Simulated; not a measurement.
# Calculated records

```
! title: Collinear magnetic orders of NiPSe3
! method: PBE with U = 6 eV on Ni d; plane-wave spin-polarised DFT, collinear, PAW, self-consistent single point; PAW set soft_1 (and 2 further levels or steps)
! program: unnamed code
! settings of one run: cutoff 420 eV, 6×6×6 k-mesh, Fermi-Dirac occupations, smearing width 0.05 eV, start orbitals atoms, PAW set soft 1
! cost: 4 runs, 60 min in all on 4 threads of Intel Xeon 6975P-C (Granite Rapids), shared host (the runs of this entry)
! notes: In doubt: warnings of the run leave room for a lower electronic state (in some of the runs), so energies may not be the lowest and differences between runs may mislead. Functional: PBE with U = 6 eV on Ni d. The cell is a computed entry of a database, at its computed volume; whether it is the phase that this substance takes at low temperature was not checked, so the results belong to this structure alone. A coupling run on the lowest state with moments reads a negative rotation (-20 meV a cell at q = (-0.50, -0.50, 0.00) of its cell, a point of a coarse mesh), so another order, collinear or not, may lie lower; [rest of the remark cut]
! lowest state found: antiferromagnetic (initial antiferro +−)
! largest site moment in that state: 1.34 μB
! net moment a cell in that state: 0 μB
! next state: ferromagnetic, 46.0 meV a magnetic atom higher
CELL_PARAMETERS angstrom
3.08018 -5.33840 0.00000
3.08018 5.33840 0.00000
-2.04752 0.00000 6.62304
ATOMIC_POSITIONS crystal
Ni 0.33335 0.66665 0.00000
Ni 0.66665 0.33335 0.00000
P 0.94359 0.94359 0.83080
P 0.05641 0.05641 0.16920
Se 0.28155 0.28155 0.76885
Se 0.71845 0.71845 0.23115
Se 0.92276 0.56445 0.76895
Se 0.56445 0.92276 0.76895
Se 0.07724 0.43555 0.23105
Se 0.43555 0.07724 0.23105
```

[Logs and program files are shortened in this print: banners, set-up blocks, solver, clock and traceback lines can be left out without a mark of their own.]

[Logs are printed without paths, hosts, clocks, repeated set-up lines and the standing remarks that a program may print on its own settings, such as how far it seeks lower states.]

[Hosts, paths, dates, database ids (printed as entryN), source tags and the programs' standing remarks are cut or masked in the printed files.]

[Where a cell is said to come from a database of computed structures, the database is the Materials Project.]
